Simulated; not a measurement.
**ZnS (F-43m) under uniaxial strain along [110]**

Aim: how do the optical modes of ZnS (F-43m) shift and split under this strain?

Program: an electronic-structure code. Level of theory: DFT PBE, scalar-relativistic, plane waves, PAW; PAW set soft_1. Results are calculated unless marked as measured.

The database entry behind the starting cell differs from later determinations by our own check (about 0.1 % short), so it need not match the best structure at ambient conditions.

## Step 1: The starting structure

It takes space group F-43m (No. 216, cubic). The conventional cell has a = 5.404 Å, b = 5.404 Å, c = 5.404 Å, α = 90.00°, β = 90.00°, γ = 90.00°. S has 4 Zn at 2.34 Å nearest. Nearest to Zn lie 4 S at 2.34 Å. Farther neighbours and most contacts between anions are not listed.

Coordinates:

```cif
data_structure
_symmetry_space_group_name_H-M 'P 1'
_symmetry_Int_Tables_number 1
_cell_length_a 3.8212
_cell_length_b 3.8212
_cell_length_c 3.8212
_cell_angle_alpha 60.000
_cell_angle_beta 60.000
_cell_angle_gamma 60.000
_cell_volume 39.45
loop_
_atom_site_label
_atom_site_type_symbol
_atom_site_fract_x
_atom_site_fract_y
_atom_site_fract_z
_atom_site_occupancy
S1 S 0.00000 0.00000 0.00000 1
Zn2 Zn 0.75000 0.75000 0.75000 1
```

## Step 2: Relaxation

Harmonic phonons are second derivatives at a point where the forces vanish, and they are wanted at zero stress, so atoms and cell are relaxed first.

Input file input.yaml:

```yaml
crystal:
  lattice:
    - [0.0, 2.702, 2.702]
    - [2.702, 0.0, 2.702]
    - [2.702, 2.702, 0.0]
  atoms:
    - { symbol: S, position: [0.0, 0.0, 0.0] }
    - { symbol: Zn, position: [0.75, 0.75, 0.75] }
kpoints:
  mp_grid: { grid: [10, 10, 10] }
hamiltonian:
  xc: pbe
  pseudopotentials: { kind: paw, paw: { folder: soft_1 } }
scf:
  occupations: { method: gaussian, width: 0.02 }
output:
  forces: true
  stress: true
  eigenvalues: true
  write_density: true
  write_potential: true
  elf: true
  volumetric_format: npy
relax:
  adjacent_minimum: "off"
  f_tol: 0.005
  max_steps: 80
  cell: { stress_tol: 0.05 }
```

Started as:

```sh
$ dft run input.yaml --threads 4 --pin off --max-ram 10240MiB --backend cpu --events-out ev --progress --plain --runs-dir out
```

Numbers of over 12 decimals in the logs are rounded to 6 here.

What it wrote:

```text
Engine: dft, x86_64-unknown-linux-gnu
Pseudopotentials: kind: paw
Pseudopotential: S, paw, valence charge 6, recommended cutoff 420 eV (normal), soft_1/S.paw
Pseudopotential: Zn, paw, valence charge 12, recommended cutoff 420 eV (normal), soft_1/Zn.paw
Functional definition: PBE
  parameter kappa = 0.804
  parameter beta = 0.066725
  exchange = pbe_x(kappa = kappa, mu = beta*pi^2/3)
  correlation = pbe_c(beta = beta)
Crystal: 2 atoms, lattice volume = 39.454 Å³
Basis set: ecut = 420 eV, 749 PW (Γ), exchange–correlation on 54×54×54 points (8 copies of the dense FFT grid, shifted against one another)
Bands: 13, of which v1, the nominal top of the filled ones, is band 9 counted from 1 (8 counted from 0)
Symmetry: 24 space group operations
Space group: F-43m (ITA 216), of the structure as read, at distance tolerance 3.4e-5 Å
k-points: 47 of 1000 (time reversal used)
Non-local potential: S, projectors of the file, l = 0: 2, l = 1: 2, l = 2: 1
Non-local potential: Zn, projectors of the file, l = 0: 2, l = 1: 2, l = 2: 3, l = 3: 1
PAW form: soft (Blöchl's): semilocal exchange-correlation on the pseudo side does not see the compensation charge
PAW one-centre angular grid: S, 110 points (default); XC on 64 Gauss nodes
PAW one-centre angular grid: Zn, 590 points (default); XC on 64 Gauss nodes
Initial density: superposition of atomic densities (chi_scale 0.1, normalization cell, long waves kept (reshape's long-wave potential 0.00 eV rms))
Initial wavefunctions: pseudopotential atomic-orbital guess
Functional: x = pbe(κ = 0.804, μ = 0.219515), c = pbe(β = 0.066725)
SCF iter   1: F=—  HF=-4222.825618 eV  |F-HF|=—  |Δ(HF+E_count)|=         —  Δρ=4.13e-2  dr2=4.11e-1  ethr=3.10e-3  ⟨swp⟩=6.6  Hψ=4502  notcnv=0
preconditioner: auto → none  [insulator: Δε(μ)=2.308 eV  Ē_g=12.551 eV  σ=0.020 eV  W_gap=1.00  n_scr=14 (ndim 8)  ℏωp=25.1 eV  f_vac=0.000  D(μ)=0.00/eV (n_scr^D=0)  ε∞_Penn≈5.0]
SCF iter   2: F=—  HF=-4222.742907 eV  |F-HF|=—  |Δ(HF+E_count)|=   8.27e-2  Δρ=1.44e-2  dr2=4.56e-2  ethr=2.28e-3  ⟨swp⟩=2.0  Hψ=1550  notcnv=0
SCF iter   3: F=—  HF=-4222.735352 eV  |F-HF|=—  |Δ(HF+E_count)|=   7.55e-3  Δρ=1.05e-2  dr2=2.12e-2  ethr=2.53e-4  ⟨swp⟩=2.0  Hψ=1177  notcnv=0
SCF iter   4: F=—  HF=-4222.731843 eV  |F-HF|=—  |Δ(HF+E_count)|=   3.51e-3  Δρ=2.45e-3  dr2=1.69e-3  ethr=1.18e-4  ⟨swp⟩=2.0  Hψ=1551  notcnv=0
SCF iter   5: F=—  HF=-4222.731794 eV  |F-HF|=—  |Δ(HF+E_count)|=   4.98e-5  Δρ=6.35e-4  dr2=9.03e-5  ethr=9.39e-6  ⟨swp⟩=2.3  Hψ=1119  notcnv=0
SCF iter   6: F=—  HF=-4222.731832 eV  |F-HF|=—  |Δ(HF+E_count)|=   3.84e-5  Δρ=9.53e-5  dr2=1.61e-6  ethr=5.01e-7  ⟨swp⟩=2.7  Hψ=1064  notcnv=0
SCF iter   7: F=-4222.731832 eV  HF=-4222.731832 eV  |F-HF|=2.85e-8  |Δ(HF+E_count)|=   3.08e-7  Δρ=1.07e-5  dr2=2.98e-8  ethr=5.56e-10  ⟨swp⟩=8.9  Hψ=5357  notcnv=0
SCF 1 converged in 7 iterations: F = -4222.731832 eV  dr2 = 2.98e-8
  greatest PAW one-centre occupation: 0.983 electrons in one spin orbital (limit 2), on the Zn atom at site 1 (counted from 0), in its partial waves of l = 2
relax step   1: F+E_penalty+E_count = -4222.73183232 eV  Δ(F+E_penalty+E_count) = +0.000e0 eV  max|allowed force component| = 1.850e-16 eV/Å  Δτ_max = 0.0000 Å  P = +1.602 GPa  Ω = 39.454 Å³  (7 SCF iters, dr2 threshold 1.00e-7 eV, accepted)
Crystal: 2 atoms, lattice volume = 39.945 Å³
Initial density: handed on by an earlier stage of this run
Initial wavefunctions: those handed on with the density
iter 1 solved again at ethr=9.39e-7 eV; its pass at ethr=3.10e-3 eV (dr2=1.69e-4 eV) is discarded
SCF iter   1: F=—  HF=-4222.735092 eV  |F-HF|=—  |Δ(HF+E_count)|=         —  Δρ=4.80e-4  dr2=1.02e-4  ethr=9.39e-7  ⟨swp⟩=3.4  Hψ=5119  notcnv=0
preconditioner: auto → none  [insulator: Δε(μ)=2.052 eV  Ē_g=12.142 eV  σ=0.020 eV  W_gap=1.00  n_scr=14 (ndim 8)  ℏωp=24.9 eV  f_vac=0.027  D(μ)=0.00/eV (n_scr^D=0)  ε∞_Penn≈5.2]
SCF iter   2: F=—  HF=-4222.735077 eV  |F-HF|=—  |Δ(HF+E_count)|=   1.56e-5  Δρ=2.03e-4  dr2=1.83e-5  ethr=5.65e-7  ⟨swp⟩=2.8  Hψ=1006  notcnv=0
SCF iter   3: F=—  HF=-4222.735077 eV  |F-HF|=—  |Δ(HF+E_count)|=   3.80e-7  Δρ=1.57e-4  dr2=5.25e-6  ethr=1.01e-7  ⟨swp⟩=2.0  Hψ=986  notcnv=0
SCF iter   4: F=-4222.735077 eV  HF=-4222.735077 eV  |F-HF|=3.34e-8  |Δ(HF+E_count)|=   4.59e-7  Δρ=2.48e-5  dr2=1.93e-7  ethr=1.11e-9  ⟨swp⟩=8.4  Hψ=4762  notcnv=0
SCF 2 converged in 4 iterations: F = -4222.735077 eV  dr2 = 1.93e-7
relax step   2: F+E_penalty+E_count = -4222.73507662 eV  Δ(F+E_penalty+E_count) = -3.244e-3 eV  max|allowed force component| = 8.558e-17 eV/Å  Δτ_max = 0.0000 Å  P = +0.679 GPa  Ω = 39.945 Å³  energy of the carried Pulay correction = -2.358e-4 eV  (4 SCF iters, dr2 threshold 2.00e-7 eV, accepted)
Crystal: 2 atoms, lattice volume = 40.314 Å³
iter 1 solved again at ethr=5.32e-7 eV; its pass at ethr=3.10e-3 eV (dr2=9.57e-5 eV) is discarded
SCF iter   1: F=—  HF=-4222.735716 eV  |F-HF|=—  |Δ(HF+E_count)|=         —  Δρ=3.48e-4  dr2=5.82e-5  ethr=5.32e-7  ⟨swp⟩=3.3  Hψ=5070  notcnv=0
preconditioner: auto → none  [insulator: Δε(μ)=2.012 eV  Ē_g=12.098 eV  σ=0.020 eV  W_gap=1.00  n_scr=14 (ndim 8)  ℏωp=24.8 eV  f_vac=0.028  D(μ)=0.00/eV (n_scr^D=0)  ε∞_Penn≈5.2]
SCF iter   2: F=—  HF=-4222.735708 eV  |F-HF|=—  |Δ(HF+E_count)|=   7.54e-6  Δρ=1.45e-4  dr2=9.40e-6  ethr=3.23e-7  ⟨swp⟩=2.8  Hψ=992  notcnv=0
SCF iter   3: F=—  HF=-4222.735710 eV  |F-HF|=—  |Δ(HF+E_count)|=   1.60e-6  Δρ=1.18e-4  dr2=3.20e-6  ethr=5.22e-8  ⟨swp⟩=2.0  Hψ=987  notcnv=0
SCF iter   4: F=-4222.735710 eV  HF=-4222.735710 eV  |F-HF|=5.81e-8  |Δ(HF+E_count)|=   4.08e-7  Δρ=2.20e-5  dr2=1.37e-7  ethr=1.11e-9  ⟨swp⟩=7.5  Hψ=4402  notcnv=0
SCF 3 converged in 4 iterations: F = -4222.735710 eV  dr2 = 1.37e-7
  greatest PAW one-centre occupation: 0.984 electrons in one spin orbital (limit 2), on the Zn atom at site 1 (counted from 0), in its partial waves of l = 2
relax step   3: F+E_penalty+E_count = -4222.73570950 eV  Δ(F+E_penalty+E_count) = -6.329e-4 eV  max|allowed force component| = 3.701e-17 eV/Å  Δτ_max = 0.0000 Å  P = +0.026 GPa  Ω = 40.314 Å³  energy of the carried Pulay correction = -4.098e-4 eV  (4 SCF iters, dr2 threshold 2.00e-7 eV, accepted)
Initial wavefunctions: pseudopotential atomic-orbital guess (no wavefunctions were taken with the density)
iter 1 solved again at ethr=2.92e-7 eV; its pass at ethr=3.10e-3 eV (dr2=5.25e-5 eV) is discarded
SCF iter   1: F=—  HF=-4222.735793 eV  |F-HF|=—  |Δ(HF+E_count)|=         —  Δρ=1.71e-4  dr2=5.55e-7  ethr=2.92e-7  ⟨swp⟩=3.2  Hψ=6352  notcnv=0
preconditioner: auto → none  [insulator: Δε(μ)=2.013 eV  Ē_g=12.097 eV  σ=0.020 eV  W_gap=1.00  n_scr=14 (ndim 8)  ℏωp=24.8 eV  f_vac=0.027  D(μ)=0.00/eV (n_scr^D=0)  ε∞_Penn≈5.2]
SCF iter   2: F=—  HF=-4222.736038 eV  |F-HF|=—  |Δ(HF+E_count)|=   2.45e-4  Δρ=1.23e-4  dr2=1.59e-6  ethr=3.08e-9  ⟨swp⟩=2.1  Hψ=1041  notcnv=0
SCF iter   3: F=—  HF=-4222.736107 eV  |F-HF|=—  |Δ(HF+E_count)|=   6.96e-5  Δρ=4.05e-5  dr2=2.52e-7  ethr=3.08e-9  ⟨swp⟩=2.0  Hψ=992  notcnv=0
SCF iter   4: F=—  HF=-4222.736118 eV  |F-HF|=—  |Δ(HF+E_count)|=   1.08e-5  Δρ=4.91e-6  dr2=2.76e-9  ethr=1.40e-9  ⟨swp⟩=2.0  Hψ=987  notcnv=0
SCF iter   5: F=—  HF=-4222.736118 eV  |F-HF|=—  |Δ(HF+E_count)|=   1.37e-7  Δρ=6.52e-7  dr2=8.62e-11  ethr=1.53e-11  ⟨swp⟩=2.2  Hψ=1002  notcnv=0
SCF iter   6: F=-4222.736118 eV  HF=-4222.736118 eV  |F-HF|=7.82e-11  |Δ(HF+E_count)|=   1.56e-9  Δρ=1.38e-7  dr2=5.80e-12  ethr=1.00e-12  ⟨swp⟩=6.7  Hψ=2965  notcnv=0
SCF 4 converged in 6 iterations: F = -4222.736118 eV  dr2 = 5.80e-12
relax step   4: F+E_penalty+E_count = -4222.73611822 eV  Δ(F+E_penalty+E_count) = -4.087e-4 eV  max|allowed force component| = 4.163e-17 eV/Å  Δτ_max = 0.0000 Å  P = +0.026 GPa  Ω = 40.314 Å³  stress off target by 2.62e-2 GPa  SCF on the basis re-selected at this cell (its energy is not comparable with the rows above)  (6 SCF iters)
basis re-selected at this cell: Δ(F+E_penalty+E_count) = -4.087e-4 eV, ΔP = +0.000 GPa vs the last step (what re-selecting the basis moved, of the pressure what is left beyond the Pulay correction that the steps carried, after the strain that the cell walked since its last selection, with what the two solves' SCF thresholds leave and, on support functions, any second-order correction that the steps lacked; it is no m [...]
SCF converged after 6 iterations
Free energy (F): -4222.736118 eV
Harris-Foulkes:  -4222.736118 eV  (|F-HF|=7.82e-11)
Internal energy: -4222.736118 eV  (E = F + TS)
E sigma→0 (E₀):  -4222.736118 eV
Fermi energy:    6.500686 eV
--- Per-component energies (eV) ---
  E_band       = 1.082224
  E_kinetic    = 252.608116
  E_local      = -2281.413988  (includes V_loc(G=0)·N_el)
  E_nonlocal   = 854.871139
  E_hartree    = 869.247166
  E_xc         = -167.104261
  E_vxc        = -133.394453  (∫ρ·V_xc dr)
  E_paw        = -2506.541184  (= ΣΔE_a)
  E_vpaw       = -430.082672  (= ΣTr[D̂ρ^β])
  E_aug_tail   = -0.000270  (compensation charges beyond the density's cutoff)
  E_ewald      = -1244.402837
  E_smearing   = -0.000000  (= −TS)
  E_closure    = 0.000000  (closes the sum)
  Σ components = -4222.736118   (vs F -4222.736118, Δ=0.00e0)
--- Forces (eV/Å), atoms counted from 1 ---
  atom   1  S     -0.00000000     0.00000000     0.00000000
  atom   2  Zn     0.00000000     0.00000000    -0.00000000
  max |Σ_I F_I| component: 3.01e-17 eV/Å
--- Stress (GPa, compression-positive) ---
        0.026165      -0.000000      -0.000000
       -0.000000       0.026165       0.000000
       -0.000000       0.000000       0.026165
  P = ⅓ Tr σ = 0.0262 GPa (0.262 kbar)
--- Band table (eV; the first three rows and the last of 47) ---
  k-point 0: bands = [... 5 lower, -0.2870, 5.4943, 5.4943, 5.4943, 7.5069, 11.8780, 11.8780, 11.8780]
  k-point 1: bands = [... 5 lower, -0.2883, 4.7120, 5.4007, 5.4007, 8.1198, 11.7806, 12.0427, 12.0427]
  k-point 2: bands = [... 5 lower, -0.2882, 3.3822, 5.1731, 5.1731, 8.7842, 11.9798, 12.3731, 12.3731]
  k-point 46: bands = [... 5 lower, 0.0759, 1.0075, 2.8931, 2.9075, 10.8052, 11.1361, 13.7836, 14.0189]
--- Relaxed structure (3 steps of the walk, 3 accepted, 1 SCFs on fresh bases) ---
  F+E_penalty+E_count = -4222.73611822 eV   max|allowed force component| = 4.163e-17 eV/Å   (the final SCF, on the basis selected at the relaxed cell)
  cell:  # Å, volume = 40.3135 Å³
    - [0, 2.721491, 2.721491]
    - [2.721491, 0, 2.721491]
    - [2.721491, 2.721491, 0]
  atoms:
    - { symbol: S, position: [0, 0, 0] }
    - { symbol: Zn, position: [0.750000, 0.750000, 0.750000] }
```

Run time: 4.4 s. Hardware: 4 threads of Intel Xeon Platinum 8259CL at 2.50GHz (Skylake/Cascade Lake), shared host; peak memory 0.39 GiB; 16 s of CPU time.

Relaxation path:

```
step  energy less that of the first step (eV)  largest force component (eV/Å)  pressure (GPa)  volume (Å³)
   1                                   0.0000                          0.0000            1.60        39.45
   2                                  -0.0032                          0.0000            0.68        39.94
   3                                  -0.0039                          0.0000            0.03        40.31
  4*                                  -0.0043                          0.0000            0.03        40.31
```

Relaxation steps marked * repeat the geometry before them on a plane-wave basis chosen anew for their cell, so energy and pressure can jump there.

The run keeps the 24 symmetry operations that it works with, so distortions that break them were not tested.

```
conventional cell, symmetrised  before  after  change
                         a (Å)   5.404  5.443  +0.7 %
                         b (Å)   5.404  5.443  +0.7 %
                         c (Å)   5.404  5.443  +0.7 %
              volume (Å³/atom)   19.73  20.16  +2.2 %
```

The relaxed structure:

```
S Zn
1.0
     0.00000    2.72149    2.72149
     2.72149    0.00000    2.72149
     2.72149    2.72149    0.00000
S Zn
1 1
Direct
  0.00000 0.00000 0.00000
  0.75000 0.75000 0.75000
```

This step gave:

- pressure: 0.02617 GPa
- gap on the k-mesh: 2.013 eV
- volume per atom: 20.16 Å³

ELF in the ac plane of a cell with a along [110], b along [-110] and c along [001] of the cube at fractional y = 0.000, with atoms of S and Zn within 0.2 Å of it. It is the smooth field of the valence electrons, not physical close to the nuclei.

Ten even steps from '0' (0.00) to '9' (0.86), each cell a mean:
```
269721279624884115883
898510158988873003788
875200025888741001478
542000002454310000134
100000000011000000001
000000000000000000000
000011100000001111000
001111110000011111100
001111111000111111110
221100011222210001122
652100012576410000246
995200026999831001389
699411149967972112797
169721379602994125982
```
Columns run along a (7.7 Å), rows up along c (5.4 Å), edges of the conventional cell, whose origin can differ from the input's. Atoms in or near the plane, at fractional coordinates: S at (0.50, 0.00), S at (0.00, 0.00), Zn at (0.75, 0.25), Zn at (0.25, 0.25).

Electrostatic potential energy in the ac plane of a cell with a along [110], b along [-110] and c along [001] of the cube at fractional y = 0.000, with atoms of S and Zn within 0.2 Å of it. With pseudopotentials it is smooth inside the atoms' cores, unlike the true potential.

Values in eV, 8 rows by 16 columns, each cell a mean:
```
-30 -15   6  10  10   8  -5 -29 -30 -15   6  10  10   8  -5 -29
  3   7  10  11  11  10   8   4   3   7  10  11  11  10   8   4
 10  10  10  11  11  11  10  10  10  10  10  11  11  11  10  10
 10  10  10   9   9  10  10  10  10  10  10   9   9  10  10  10
 10   9   6  -4  -6   3   8  10  10   9   6  -4  -6   3   8  10
  9   7 -12 -46 -50 -26   4   9   9   7 -12 -46 -50 -26   4   9
 -4   3  -8 -38 -43 -19   3  -2  -4   3  -8 -38 -43 -19   3  -2
-31 -20   3   3   1   5  -9 -32 -31 -20   3   3   1   5  -9 -32
```
Columns run along a (7.7 Å; values clipped at the 3rd and 97th percentile), rows up along c (5.4 Å), edges of the conventional cell, whose origin can differ from the input's. Atoms in or near the plane, at fractional coordinates: S at (0.50, 0.00), S at (0.00, 0.00), Zn at (0.75, 0.25), Zn at (0.25, 0.25).

Valence density in the ac plane of a cell with a along [110], b along [-110] and c along [001] of the cube at fractional y = 0.000, with atoms of S and Zn within 0.2 Å of it. It is the smooth field of the valence electrons, not physical close to the nuclei.

Ten steps, logarithmic in the rise over the least value, from '0' (0 e/Å³) to '9' (33 e/Å³), each cell a mean:
```
222100012222210000122
221000001222210000122
110000000111100000011
000000000000000000000
000000000000000000000
000000000000000000000
000000000000000000000
000001000000000110000
000123210000001331000
000268620000014874100
111379731111115995111
221246421222113663112
332112112333221221223
132100012312321001232
```
Columns run along a (7.7 Å), rows up along c (5.4 Å), edges of the conventional cell, whose origin can differ from the input's. Atoms in or near the plane, at fractional coordinates: S at (0.50, 0.00), S at (0.00, 0.00), Zn at (0.75, 0.25), Zn at (0.25, 0.25).

In this step the volume went from 19.73 to 20.16 Å³/atom.

## Step 3: Tight relaxation

Phonons need small forces and stress, so the relaxation is finished with tight tolerances on 12×12×12 k points.

Input file input.yaml:

```yaml
crystal:
  lattice:
    - [0.0, 2.7214907833, 2.7214907833]
    - [2.7214907833, 0.0, 2.7214907833]
    - [2.7214907833, 2.7214907833, 0.0]
  atoms:
    - { symbol: S, position: [0.0, 0.0, 0.0] }
    - { symbol: Zn, position: [0.75, 0.75, 0.75] }
kpoints:
  mp_grid: { grid: [12, 12, 12] }
hamiltonian:
  xc: pbe
  pseudopotentials: { kind: paw, paw: { folder: soft_1 } }
scf:
  occupations: { method: fixed }
output:
  forces: true
  stress: true
  eigenvalues: true
relax:
  adjacent_minimum: "off"
  f_tol: 0.001
  max_steps: 60
  cell: { stress_tol: 0.01 }
```

What it wrote:

```text
[...]
Crystal: 2 atoms, lattice volume = 40.314 Å³
Basis set: ecut = 420 eV, 749 PW (Γ), exchange–correlation on 54×54×54 points (8 copies of the dense FFT grid, shifted against one another)
Bands: 13, of which v1, the nominal top of the filled ones, is band 9 counted from 1 (8 counted from 0)
Symmetry: 24 space group operations
[...]
k-points: 72 of 1728 (time reversal used)
[...]
k-point 71: bands = [... 5 lower, 0.0878, 1.0030, 2.8453, 2.8605, 11.1864, 11.4080, 13.2933, 13.6945]
--- Relaxed structure (3 steps of the walk, 3 accepted, 1 SCFs on fresh bases) ---
[...]
cell:  # Å, volume = 40.3286 Å³
    - [0, 2.721831, 2.721831]
    - [2.721831, 0, 2.721831]
    - [2.721831, 2.721831, 0]
  atoms:
    - { symbol: S, position: [0, 0, 0] }
    - { symbol: Zn, position: [0.75, 0.75, 0.75] }
[key lines of the parts left out:]
SCF converged after 6 iterations
Free energy (F): -4222.736156 eV
Fermi energy:    5.489459 eV
P = ⅓ Tr σ = 0.0001 GPa (0.001 kbar)
```

It took 5.6 s on 4 threads; peak memory 0.41 GiB; 20 s of CPU time.

Little changed from the start: no atom moved by 0.005 Å and no cell edge by 0.1 %.

Numbers from this step:

```yaml
pressure: 6.35e-5 GPa
gap_on_the_k_mesh: 2.011 eV
```

The forces vanish by symmetry and the pressure is 0.000 GPa, within the tolerances set. The cell now holds 20.16 Å³/atom.

[end of part 1 of 3]

[Logs are printed without paths, hosts, clocks, repeated set-up lines and the standing remarks that a program may print on its own settings, such as how far it seeks lower states.]

[Hosts, paths, dates, database ids (printed as entryN), source tags and the programs' standing remarks are cut or masked in the printed files.]
